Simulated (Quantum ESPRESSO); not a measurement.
# Bi2O3 (P-3m1): the O K absorption edge

How do site, polarisation and core hole shape the O K edge of Bi2O3 (P-3m1)?

Program: Quantum ESPRESSO 7.5. Level of theory: X-ray absorption near-edge structure, plane-wave PAW LDA, one-electron final states by a Lanczos continued fraction, without spin-orbit coupling. Results are calculated unless marked as measured.

## 1. Set-up

Symmetry: P-3m1, No. 164, trigonal system. Conventional cell: a = 3.854 Å, b = 3.854 Å, c = 5.927 Å, α = 90.00°, β = 90.00°, γ = 120.00°. Bi has 7 O at 2.30 to 2.65 Å nearest. Nearest to O lie 6 Bi at 2.65 Å. Nearest to O lie 4 Bi at 2.30 to 2.34 Å. Farther neighbours and most contacts between anions are not listed.

As a file:

```cif
data_structure
_symmetry_space_group_name_H-M 'P-3m1'
_symmetry_Int_Tables_number 164
_cell_length_a 3.8535
_cell_length_b 3.8535
_cell_length_c 5.9273
_cell_angle_alpha 90.000
_cell_angle_beta 90.000
_cell_angle_gamma 120.000
_cell_volume 76.23
loop_
_atom_site_label
_atom_site_type_symbol
_atom_site_symmetry_multiplicity
_atom_site_Wyckoff_symbol
_atom_site_fract_x
_atom_site_fract_y
_atom_site_fract_z
_atom_site_occupancy
Bi1 Bi 2 d 0.33333 0.66667 0.24352 1
O1 O 1 a 0.00000 0.00000 0.00000 1
O2 O 2 d 0.33333 0.66667 0.63152 1
```

## 2. Ground state of the crystal

A plain self-consistent run shows whether there is a gap, which decides the set-up of the core-hole run.

The PAW data sets are made with ld1.x, with reconstruction data.

scf.in reads:

```
&control
   calculation='scf', prefix='x', pseudo_dir='../pp', outdir='tmp', tprnfor=.true.
/
&system
   ibrav=0, nat=5, ntyp=4, nbnd=29
   ecutwfc=50, ecutrho=510
   occupations='smearing', smearing='mv', degauss=0.015
/
&electrons
   conv_thr=5.0e-08, electron_maxstep=120
   mixing_beta=0.5
/
ATOMIC_SPECIES
Bi 1.0 Bi.lda-dn-kjpaw.UPF
O3 1.0 O.lda-n-kjpaw.UPF
O4 1.0 O.lda-n-kjpaw.UPF
O 1.0 O.lda-n-kjpaw.UPF
CELL_PARAMETERS angstrom
  3.85352317 0.00000000 0.00000000
  -1.92676158 3.33724896 0.00000000
  0.00000000 0.00000000 5.92725986
ATOMIC_POSITIONS crystal
Bi   0.33333333 0.66666667 0.24351765
Bi   0.66666667 0.33333333 0.75648235
O3   0.00000000 0.00000000 0.00000000
O4   0.33333333 0.66666667 0.63151871
O    0.66666667 0.33333333 0.36848129
K_POINTS automatic
8 8 5 0 0 0
```

Run with:

```bash
> OMP_NUM_THREADS=1 mpirun --oversubscribe --bind-to none -np 4 pw.x -nk 4 -in scf.in > scf.out
```

Log:

```text
     [... banner and references ...]
using ibrav=0 with symmetry is DISCOURAGED, use correct ibrav instead

     G-vector sticks info
     --------------------

     Using Slab Decomposition

     bravais-lattice index     =            0
     lattice parameter (alat)  =       7.2821  a.u.
     unit-cell volume          =     514.3955 (a.u.)^3
     number of atoms/cell      =            5
     number of atomic types    =            4
     number of electrons       =        48.00
     number of Kohn-Sham states=           29
     kinetic-energy cutoff     =      50.0000  Ry
     charge density cutoff     =     510.0000  Ry
     scf convergence threshold =      5.0E-08
     mixing beta               =       0.5000
     number of iterations used =            8  plain     mixing
     Exchange-correlation= SLA  PZ   NOGX NOGC
                           (   1   1   0   0   0   0   0)

     celldm(1)=   7.282103  celldm(2)=   0.000000  celldm(3)=   0.000000
     celldm(4)=   0.000000  celldm(5)=   0.000000  celldm(6)=   0.000000

     crystal axes: (cart. coord. in units of alat)
               a(1) = (   1.000000   0.000000   0.000000 )
               a(2) = (  -0.500000   0.866025   0.000000 )
               a(3) = (   0.000000   0.000000   1.538140 )

     reciprocal axes: (cart. coord. in units 2 pi/alat)
               b(1) = (  1.000000  0.577350 -0.000000 )
               b(2) = (  0.000000  1.154701  0.000000 )
               b(3) = (  0.000000 -0.000000  0.650136 )

     PseudoPot. #1 for Bi:     Pseudo is Projector augmented-wave + core cor, Zval = 15.0

     ../pp/O.lda-n-kjpaw.UPF
     Pseudo is Projector augmented-wave + core cor, Zval =  6.0
     Shape of augmentation charge: PSQ
     Using radial grid of 1095 points,  4 beta functions with:
                l(1) =   0
                l(2) =   0
                l(3) =   1
                l(4) =   1
     Q(r) pseudized with 0 coefficients

     ../pp/O.lda-n-kjpaw.UPF
     Pseudo is Projector augmented-wave + core cor, Zval =  6.0
     Shape of augmentation charge: PSQ
     Using radial grid of 1095 points,  4 beta functions with:
                l(1) =   0
[...]
Q(r) pseudized with 0 coefficients

     ../pp/O.lda-n-kjpaw.UPF
     Pseudo is Projector augmented-wave + core cor, Zval =  6.0
     Shape of augmentation charge: PSQ
     Using radial grid of 1095 points,  4 beta functions with:
[...]
l(2) =   0
                l(3) =   1
                l(4) =   1
     Q(r) pseudized with 0 coefficients

     atomic species   valence    mass     pseudopotential
     Bi               15.00     1.00000     Bi( 1.00)
     O3                6.00     1.00000     O ( 1.00)
     O4                6.00     1.00000     O ( 1.00)
     O                 6.00     1.00000     O ( 1.00)

      6 Sym. Ops. (no inversion) found

   Cartesian axes

     site n.     atom                  positions (alat units)
         1        Bi     tau(   1) = (  -0.0000000   0.5773503   0.3745643  )
         2        Bi     tau(   2) = (   0.5000000   0.2886751   1.1635761  )
         3        O3     tau(   3) = (   0.0000000   0.0000000   0.0000000  )
         4        O4     tau(   4) = (  -0.0000000   0.5773503   0.9713645  )
         5        O      tau(   5) = (   0.5000000   0.2886751   0.5667760  )

     number of k points=    40  Marzari-Vanderbilt smearing, width (Ry)=  0.0150
                       cart. coord. in units 2pi/alat
        k(    1) = (   0.0000000   0.0000000   0.0000000), wk =   0.0062500
        k(    2) = (   0.0000000   0.0000000   0.1300271), wk =   0.0125000
        k(    3) = (   0.0000000   0.0000000   0.2600543), wk =   0.0125000
        k(    4) = (   0.0000000   0.1443376   0.0000000), wk =   0.0375000
        k(    5) = (   0.0000000   0.1443376   0.1300271), wk =   0.0375000
[...]
Davidson diagonalization with overlap
     ethr =  4.29E-09,  avg # of iterations =  2.1

     total energy              =   -1889.35840647 Ry
     estimated scf accuracy    <       0.00000006 Ry

     iteration # 13     ecut=    50.00 Ry     beta= 0.50
     Davidson diagonalization with overlap
     ethr =  1.16E-10,  avg # of iterations =  4.8

     End of self-consistent calculation

          k = 0.0000 0.0000 0.0000 (  3043 PWs)   bands (ev):

   -11.5742 -11.4426 -11.4307 -11.4307 -11.4232 -11.4232 -11.4119 -11.4119
   -11.3411 -11.3411  -8.0586  -5.8703  -5.4002   1.0393   2.9770   6.4032
     6.9910   6.9910   8.3636   8.3636   8.8304   8.8304   8.9479  10.5876
    13.2041  15.1105  15.1105  15.4841  15.4841

          k = 0.0000 0.0000 0.1300 (  3079 PWs)   bands (ev):

   -11.5690 -11.4443 -11.4386 -11.4386 -11.4274 -11.4274 -11.3970 -11.3970
   -11.3446 -11.3446  -8.0080  -6.0931  -5.2670   1.1344   2.9433   6.4800
[...]
12.8461  14.4827  14.4827  16.0303  16.1887

          k = 0.0000 0.0000 0.2601 (  3110 PWs)   bands (ev):

[...]
12.3746  14.0211  14.0211  15.5929  16.7840

          k = 0.0000 0.1443 0.0000 (  3054 PWs)   bands (ev):

[...]
13.4248  14.7496  15.1252  15.1330  15.8654

          k = 0.0000 0.1443 0.1300 (  3055 PWs)   bands (ev):

[...]
13.0419  13.9992  15.0544  15.8435  16.0237

[...]
k = 0.0000-0.5774 0.0000 (  3082 PWs)   bands (ev):

[...]
k = 0.0000-0.5774 0.1300 (  3082 PWs)   bands (ev):

[...]
k = 0.0000-0.5774 0.2601 (  3058 PWs)   bands (ev):

[...]
k = 0.2500 0.5774 0.0000 (  3078 PWs)   bands (ev):

[...]
k = 0.2500 0.5774 0.1300 (  3075 PWs)   bands (ev):

[...]
k = 0.2500 0.5774 0.2601 (  3077 PWs)   bands (ev):

[...]
k = 0.0000-0.1443 0.1300 (  3055 PWs)   bands (ev):

[...]
k = 0.0000-0.1443 0.2601 (  3070 PWs)   bands (ev):

[...]
k = 0.0000-0.2887 0.1300 (  3064 PWs)   bands (ev):

[...]
k = 0.0000-0.2887 0.2601 (  3060 PWs)   bands (ev):

[...]
k = 0.0000-0.4330 0.1300 (  3078 PWs)   bands (ev):

[...]
k = 0.0000-0.4330 0.2601 (  3065 PWs)   bands (ev):

[...]
k =-0.1250-0.3608 0.1300 (  3071 PWs)   bands (ev):

[...]
k =-0.1250-0.3608 0.2601 (  3073 PWs)   bands (ev):

[...]
13.0689  14.1533  15.3143  15.5803  16.6399

          k =-0.1250-0.5052 0.1300 (  3083 PWs)   bands (ev):

[...]
13.3384  15.3703  15.5318  16.0864  16.3833

          k =-0.1250-0.5052 0.2601 (  3065 PWs)   bands (ev):

   -11.6019 -11.5688 -11.4510 -11.4200 -11.4145 -11.3831 -11.3749 -11.3643
   -11.3549 -11.3444  -6.7433  -6.0016  -5.1045   0.0708   1.1363   5.3807
     6.4006   6.9258   7.2537   8.0119   8.7838   9.4065   9.6557  10.4680
    12.8155  15.0790  15.6475  15.8480  16.3902

     the Fermi energy is    11.7381 ev

!    total energy              =   -1889.35840650 Ry
     total all-electron energy =    -86526.753983 Ry
     estimated scf accuracy    <       0.00000001 Ry
     smearing contrib. (-TS)   =       0.00000002 Ry
     internal energy E=F+TS    =   -1889.35840652 Ry

     The total energy is F=E-TS. E is the sum of the following terms:
     one-electron contribution =     -81.60625566 Ry
     hartree contribution      =      80.96776246 Ry
     xc contribution           =     -86.25768757 Ry
     ewald contribution        =    -307.75720923 Ry
     one-center paw contrib.   =   -1494.70501653 Ry

     convergence has been achieved in  13 iterations

     Forces acting on atoms (cartesian axes, Ry/au):

     atom    1 type  1   force =     0.00000000   -0.00000000   -0.00123891
     atom    2 type  1   force =     0.00000000    0.00000000    0.00124370
     atom    3 type  2   force =     0.00000000    0.00000000   -0.00000205
     atom    4 type  3   force =     0.00000000    0.00000000    0.00027601
     atom    5 type  4   force =     0.00000000   -0.00000000   -0.00027876

     Total force =     0.001799     Total SCF correction =     0.000304
     SCF correction compared to forces is large: reduce conv_thr to get better values

     XML data file, charge density, pseudopotentials, collected wavefunctions

=------------------------------------------------------------------------------=
   JOB DONE.
=------------------------------------------------------------------------------=
```

Wall time 27 s (4 MPI ranks of Intel Xeon Platinum 8488C (Sapphire Rapids), shared host); peak memory 0.2 GiB; 1.7 min of CPU time.

Absorbing atoms carry a label of their own (element plus a letter or digit), as the spectrum program needs them as separate species.

The mesh shows a gap of 1.26 eV, so the hole is first treated in a charged cell, without the excited electron.

## 3. Spectrum without a core hole, O atom 3

Without a hole the spectrum is the empty density of states of the right symmetry on the absorber, weighted by matrix elements. It needs only the small cell and serves as the baseline.

The absorber has 6 Bi at 2.65 Å (octahedral, site symmetry -3m).

xspectra.in reads:

```
&input_xspectra
   calculation='xanes_dipole', edge='K'
   prefix='x', outdir='tmp', xiabs=2, xe0=11.613
   xonly_plot=.false., x_save_file='xanes.sav'
   xniter=3000, xcheck_conv=20, xerror=0.005
   xcoordcrys=.false., xepsilon(1)=1, xepsilon(2)=0, xepsilon(3)=0
/
&plot
   xnepoint=413, xemin=-10, xemax=45, terminator=.true., cut_occ_states=.true.
   xgamma=0.4
/
&pseudos
   filecore='../O.wfc'
/
&cut_occ
   cut_desmooth=0.1, cut_stepl=0.05, cut_stepu=0.05, cut_ierror=1e-5
/
7 7 4 0 0 0
```

Run with:

```bash
> OMP_NUM_THREADS=1 mpirun --oversubscribe --bind-to none -np 4 xspectra.x -nk 4 -in xspectra.in > xspectra.out
```

Log:

```text
     [... banner and references ...]
Reading input_file

     calculation: xanes_dipole

     xepsilon  [cartesian coordinates]:   1.000000   0.000000   0.000000

     xonly_plot: FALSE
        => complete calculation: Lanczos + spectrum plot

     filecore (core-wavefunction file): ../O.wfc

     main plot parameters:
        cut_occ_states: TRUE
        gamma_mode:  constant
        -> using xgamma [eV]:  0.40
        xemin [eV]: -10.00
        xemax [eV]:  45.00
        xnepoint:  413
        xe0 [eV]:  11.613000 (energy zero read in input file)

[...]
Results of STEP 1 successfully written in x_save_file
     x_save_file name:
     ->  xanes.sav
     x_save_file version:  2

     ... End STEP 1 ...

     ... Begin STEP 2 ...

     The spectrum is calculated using the following parameters:
        xe0 [eV]:   11.6130
        the occupied states are elimintate from the spectrum
        xemin [eV]: -10.00
        xemax [eV]:  45.00
        xnepoint:  413
        constant broadening parameter [eV]:    0.400
        Core level energy [eV]:  -543.1
         (from electron binding energy of neutral atoms in X-ray data booklet)

     Cross-section successfully written in xanes.dat

     ... End STEP 2 ...

                                END JOB XSpectra
```

Run time: 62 s. Hardware: 4 MPI ranks; peak memory 0.16 GiB.

The O K spectrum, O atom 3, no core hole (energy from the lowest empty level; intensity scaled to a mean of 1 over the first 20 eV; the points at xe0, where the cut of filled states can leave a spike, are interpolated; polarised curves are means over the symmetry-equivalent atoms):

| E (eV) | isotropic | ε ⊥ c | ε ∥ c |
| --- | --- | --- | --- |
| -2.00 | 0.07 | 0.07 | 0.07 |
| -1.25 | 0.10 | 0.10 | 0.10 |
| -0.50 | 0.17 | 0.16 | 0.18 |
| 0.25 | 0.38 | 0.36 | 0.43 |
| 1.00 | 0.98 | 0.93 | 1.07 |
| 1.75 | 1.25 | 1.34 | 1.06 |
| 2.50 | 2.00 | 2.13 | 1.74 |
| 3.25 | 3.24 | 3.63 | 2.47 |
| 4.00 | 3.06 | 3.08 | 3.02 |
| 4.75 | 2.18 | 1.88 | 2.77 |
| 5.50 | 0.67 | 0.63 | 0.77 |
| 6.25 | 0.35 | 0.32 | 0.40 |
| 7.00 | 0.41 | 0.34 | 0.55 |
| 7.75 | 0.37 | 0.26 | 0.58 |
| 8.50 | 0.23 | 0.20 | 0.28 |
| 9.25 | 0.26 | 0.25 | 0.29 |
| 10.00 | 0.42 | 0.35 | 0.55 |
| 10.75 | 0.55 | 0.46 | 0.72 |
| 11.50 | 0.66 | 0.60 | 0.78 |
| 12.25 | 0.83 | 0.62 | 1.24 |
| 13.00 | 1.01 | 0.76 | 1.50 |
| 13.75 | 1.06 | 1.12 | 0.96 |
| 14.50 | 1.20 | 1.42 | 0.75 |
| 15.25 | 1.14 | 1.37 | 0.69 |
| 16.00 | 0.90 | 1.13 | 0.42 |
| 16.75 | 0.74 | 0.92 | 0.39 |
| 17.50 | 0.81 | 1.02 | 0.41 |
| 18.25 | 0.79 | 0.83 | 0.71 |
| 19.00 | 0.62 | 0.58 | 0.71 |
| 19.75 | 0.77 | 0.59 | 1.13 |
| 20.50 | 0.79 | 0.72 | 0.93 |
| 21.25 | 0.89 | 0.94 | 0.80 |
| 22.00 | 0.69 | 0.72 | 0.62 |
| 22.75 | 0.64 | 0.64 | 0.63 |
| 23.50 | 0.64 | 0.65 | 0.62 |
| 24.25 | 0.98 | 0.95 | 1.03 |
| 25.00 | 1.41 | 1.19 | 1.85 |
| 25.75 | 0.94 | 0.76 | 1.32 |
| 26.50 | 0.57 | 0.58 | 0.54 |
| 27.25 | 0.42 | 0.46 | 0.33 |
| 28.00 | 0.43 | 0.45 | 0.38 |
| 28.75 | 0.51 | 0.54 | 0.46 |
| 29.50 | 0.54 | 0.55 | 0.51 |
| 30.25 | 0.54 | 0.52 | 0.58 |
| 31.00 | 0.58 | 0.50 | 0.74 |
| 31.75 | 0.63 | 0.55 | 0.80 |

Main maxima below 24 eV (height): 3.4 eV (3.25), 7.0 eV (0.41), 14.9 eV (1.32), 17.9 eV (0.84) and 21.1 eV (0.91). A K edge sees empty p states on the absorber.

## 4. Another broadening

The final state's lifetime shortens with energy, so measured features broaden above the edge; the saved Lanczos coefficients are redrawn with a width that grows.

xspectra_plot.in reads:

```
&input_xspectra
   calculation='xanes_dipole', edge='K'
   prefix='x', outdir='tmp', xiabs=2, xe0=11.613
   xonly_plot=.true., x_save_file='xanes.sav'
   xniter=3000, xcheck_conv=20, xerror=0.005
   xcoordcrys=.false., xepsilon(1)=1, xepsilon(2)=0, xepsilon(3)=0
/
&plot
   xnepoint=413, xemin=-10, xemax=45, terminator=.true., cut_occ_states=.true.
   gamma_mode='variable', gamma_energy(1)=4, gamma_energy(2)=25, gamma_value(1)=0.3, gamma_value(2)=2.5
/
&pseudos
   filecore='../O.wfc'
/
&cut_occ
   cut_desmooth=0.1, cut_stepl=0.05, cut_stepu=0.05, cut_ierror=1e-5
/
7 7 4 0 0 0
```

Run with:

```bash
> OMP_NUM_THREADS=1 xspectra.x -in xspectra_plot.in > xspectra_plot.out
```

Log:

```text
     [... banner and references ...]
Reading input_file
     -------------------------------------------------------------------------

     calculation: xanes_dipole

     xonly_plot: TRUE
        => only the spectrum plot

     main plot parameters:
        cut_occ_states: TRUE
        gamma_mode:  variable
        -> first, constant up to point ( 4.00, 0.30) [eV]
        -> then, linear up to point (25.00, 2.50) [eV]
        -> finally, constant up to xemax
        xemin [eV]: -10.00
        xemax [eV]:  45.00
        xnepoint:  413
[...]
xemin [eV]: -10.00
        xemax [eV]:  45.00
        xnepoint:  413
        energy-dependent broadening parameter:
         -> first, constant up to point ( 4.00, 0.30) [eV]
         -> then, linear up to point (25.00, 2.50) [eV]
         -> finally, constant up to xemax
        Core level energy [eV]:  -543.1
         (from electron binding energy of neutral atoms in X-ray data booklet)

     Cross-section successfully written in xanes.dat

     -------------------------------------------------------------------------
                                END JOB XSpectra
     -------------------------------------------------------------------------
[key lines of the parts left out:]
Fermi level [eV]:  10.9848
```

The job ended after 6.6 s (1 MPI rank; peak memory 0.05 GiB).

With a Lorentzian half width 0.3 eV up to 4 eV, rising linearly to 2.5 eV at 25 eV (counted from xe0, 0.6 eV below the zero used here), the maxima are 3.3 eV (3.51) and 14.5 eV (0.95).

## 5. Spectrum without a core hole, O atom 4

Without a hole the spectrum is the empty density of states of the right symmetry on the absorber, weighted by matrix elements. It needs only the small cell and serves as the baseline.

The absorber has 1 Bi at 2.30 Å and 3 Bi at 2.34 Å (tetrahedral, site symmetry 3m).

Changes to xspectra.in since step 3:

```diff
@@ -2,3 +2,3 @@
    calculation='xanes_dipole', edge='K'
-   prefix='x', outdir='tmp', xiabs=2, xe0=11.613
+   prefix='x', outdir='tmp', xiabs=3, xe0=11.613
    xonly_plot=.false., x_save_file='xanes.sav'
```

Run with:

```bash
> OMP_NUM_THREADS=1 mpirun --oversubscribe --bind-to none -np 4 xspectra.x -nk 4 -in xspectra.in > xspectra.out
```

Log:

```text
     [... banner and references ...]
Reading input_file

     calculation: xanes_dipole

     xepsilon  [cartesian coordinates]:   1.000000   0.000000   0.000000

     xonly_plot: FALSE
        => complete calculation: Lanczos + spectrum plot

     filecore (core-wavefunction file): ../O.wfc

     main plot parameters:
        cut_occ_states: TRUE
        gamma_mode:  constant
        -> using xgamma [eV]:  0.40
        xemin [eV]: -10.00
        xemax [eV]:  45.00
        xnepoint:  413
        xe0 [eV]:  11.613000 (energy zero read in input file)

[...]
Results of STEP 1 successfully written in x_save_file
     x_save_file name:
     ->  xanes.sav
     x_save_file version:  2

     ... End STEP 1 ...

     ... Begin STEP 2 ...

     The spectrum is calculated using the following parameters:
        xe0 [eV]:   11.6130
        the occupied states are elimintate from the spectrum
        xemin [eV]: -10.00
        xemax [eV]:  45.00
        xnepoint:  413
        constant broadening parameter [eV]:    0.400
        Core level energy [eV]:  -543.1
         (from electron binding energy of neutral atoms in X-ray data booklet)

     Cross-section successfully written in xanes.dat

     ... End STEP 2 ...

                                END JOB XSpectra
```

Wall time 86 s (4 MPI ranks); peak memory 0.16 GiB; 5.7 min of CPU time.

The O K spectrum, O atom 4, no core hole (energy from the lowest empty level; intensity scaled to a mean of 1 over the first 20 eV; the points at xe0, where the cut of filled states can leave a spike, are interpolated; polarised curves are means over the symmetry-equivalent atoms):

| E (eV) | isotropic | ε ⊥ c | ε ∥ c |
| --- | --- | --- | --- |
| -2.0 | 0.06 | 0.06 | 0.07 |
| -1.0 | 0.11 | 0.10 | 0.13 |
| 0.0 | 0.28 | 0.21 | 0.40 |
| 1.0 | 0.87 | 0.69 | 1.23 |
| 2.0 | 1.44 | 1.48 | 1.36 |
| 3.0 | 2.24 | 2.28 | 2.18 |
| 4.0 | 3.02 | 3.33 | 2.40 |
| 5.0 | 1.92 | 2.14 | 1.48 |
| 6.0 | 0.46 | 0.47 | 0.46 |
| 7.0 | 0.62 | 0.45 | 0.96 |
| 8.0 | 0.48 | 0.29 | 0.86 |
| 9.0 | 0.56 | 0.25 | 1.18 |
| 10.0 | 0.56 | 0.35 | 0.96 |
| 11.0 | 0.64 | 0.54 | 0.83 |
| 12.0 | 0.67 | 0.68 | 0.65 |
| 13.0 | 0.99 | 1.23 | 0.51 |
| 14.0 | 0.96 | 1.14 | 0.60 |
| 15.0 | 1.04 | 1.21 | 0.69 |
| 16.0 | 1.21 | 1.48 | 0.66 |
| 17.0 | 0.94 | 0.96 | 0.89 |
| 18.0 | 0.73 | 0.64 | 0.89 |
| 19.0 | 0.38 | 0.36 | 0.43 |
| 20.0 | 0.49 | 0.50 | 0.46 |
| 21.0 | 0.60 | 0.65 | 0.51 |
| 22.0 | 0.63 | 0.62 | 0.65 |
| 23.0 | 0.54 | 0.45 | 0.72 |
| 24.0 | 0.76 | 0.55 | 1.16 |
| 25.0 | 0.96 | 0.75 | 1.37 |
| 26.0 | 0.93 | 0.92 | 0.96 |
| 27.0 | 0.77 | 0.83 | 0.66 |
| 28.0 | 0.84 | 0.91 | 0.72 |
| 29.0 | 0.71 | 0.71 | 0.73 |
| 30.0 | 0.65 | 0.70 | 0.56 |
| 31.0 | 0.70 | 0.72 | 0.64 |
| 32.0 | 0.70 | 0.75 | 0.60 |

Main maxima below 24 eV (height): 4.3 eV (3.19), 7.1 eV (0.63), 9.7 eV (0.61), 13.1 eV (1.00), 16.2 eV (1.24) and 22.2 eV (0.65). 

(Continued in part 2 of 5.)

[Banner, clock and machine lines of the logs are left out without a mark of their own.]

[Logs are printed without paths, hosts, clocks, repeated set-up lines and the standing remarks that a program may print on its own settings, such as how far it seeks lower states.]

[Hosts, paths, dates, database ids (printed as entryN), source tags and the programs' standing remarks are cut or masked in the printed files.]

[Lists of maxima count a maximum above −3 eV only where it reaches 4 % of the highest in the window and stands out from its surroundings by 2 % of it (1.5 % where it reaches 55 %); shoulders and weaker maxima are passed over, and of the rest the first, up to two pre-edge ones and the few strongest are named.]
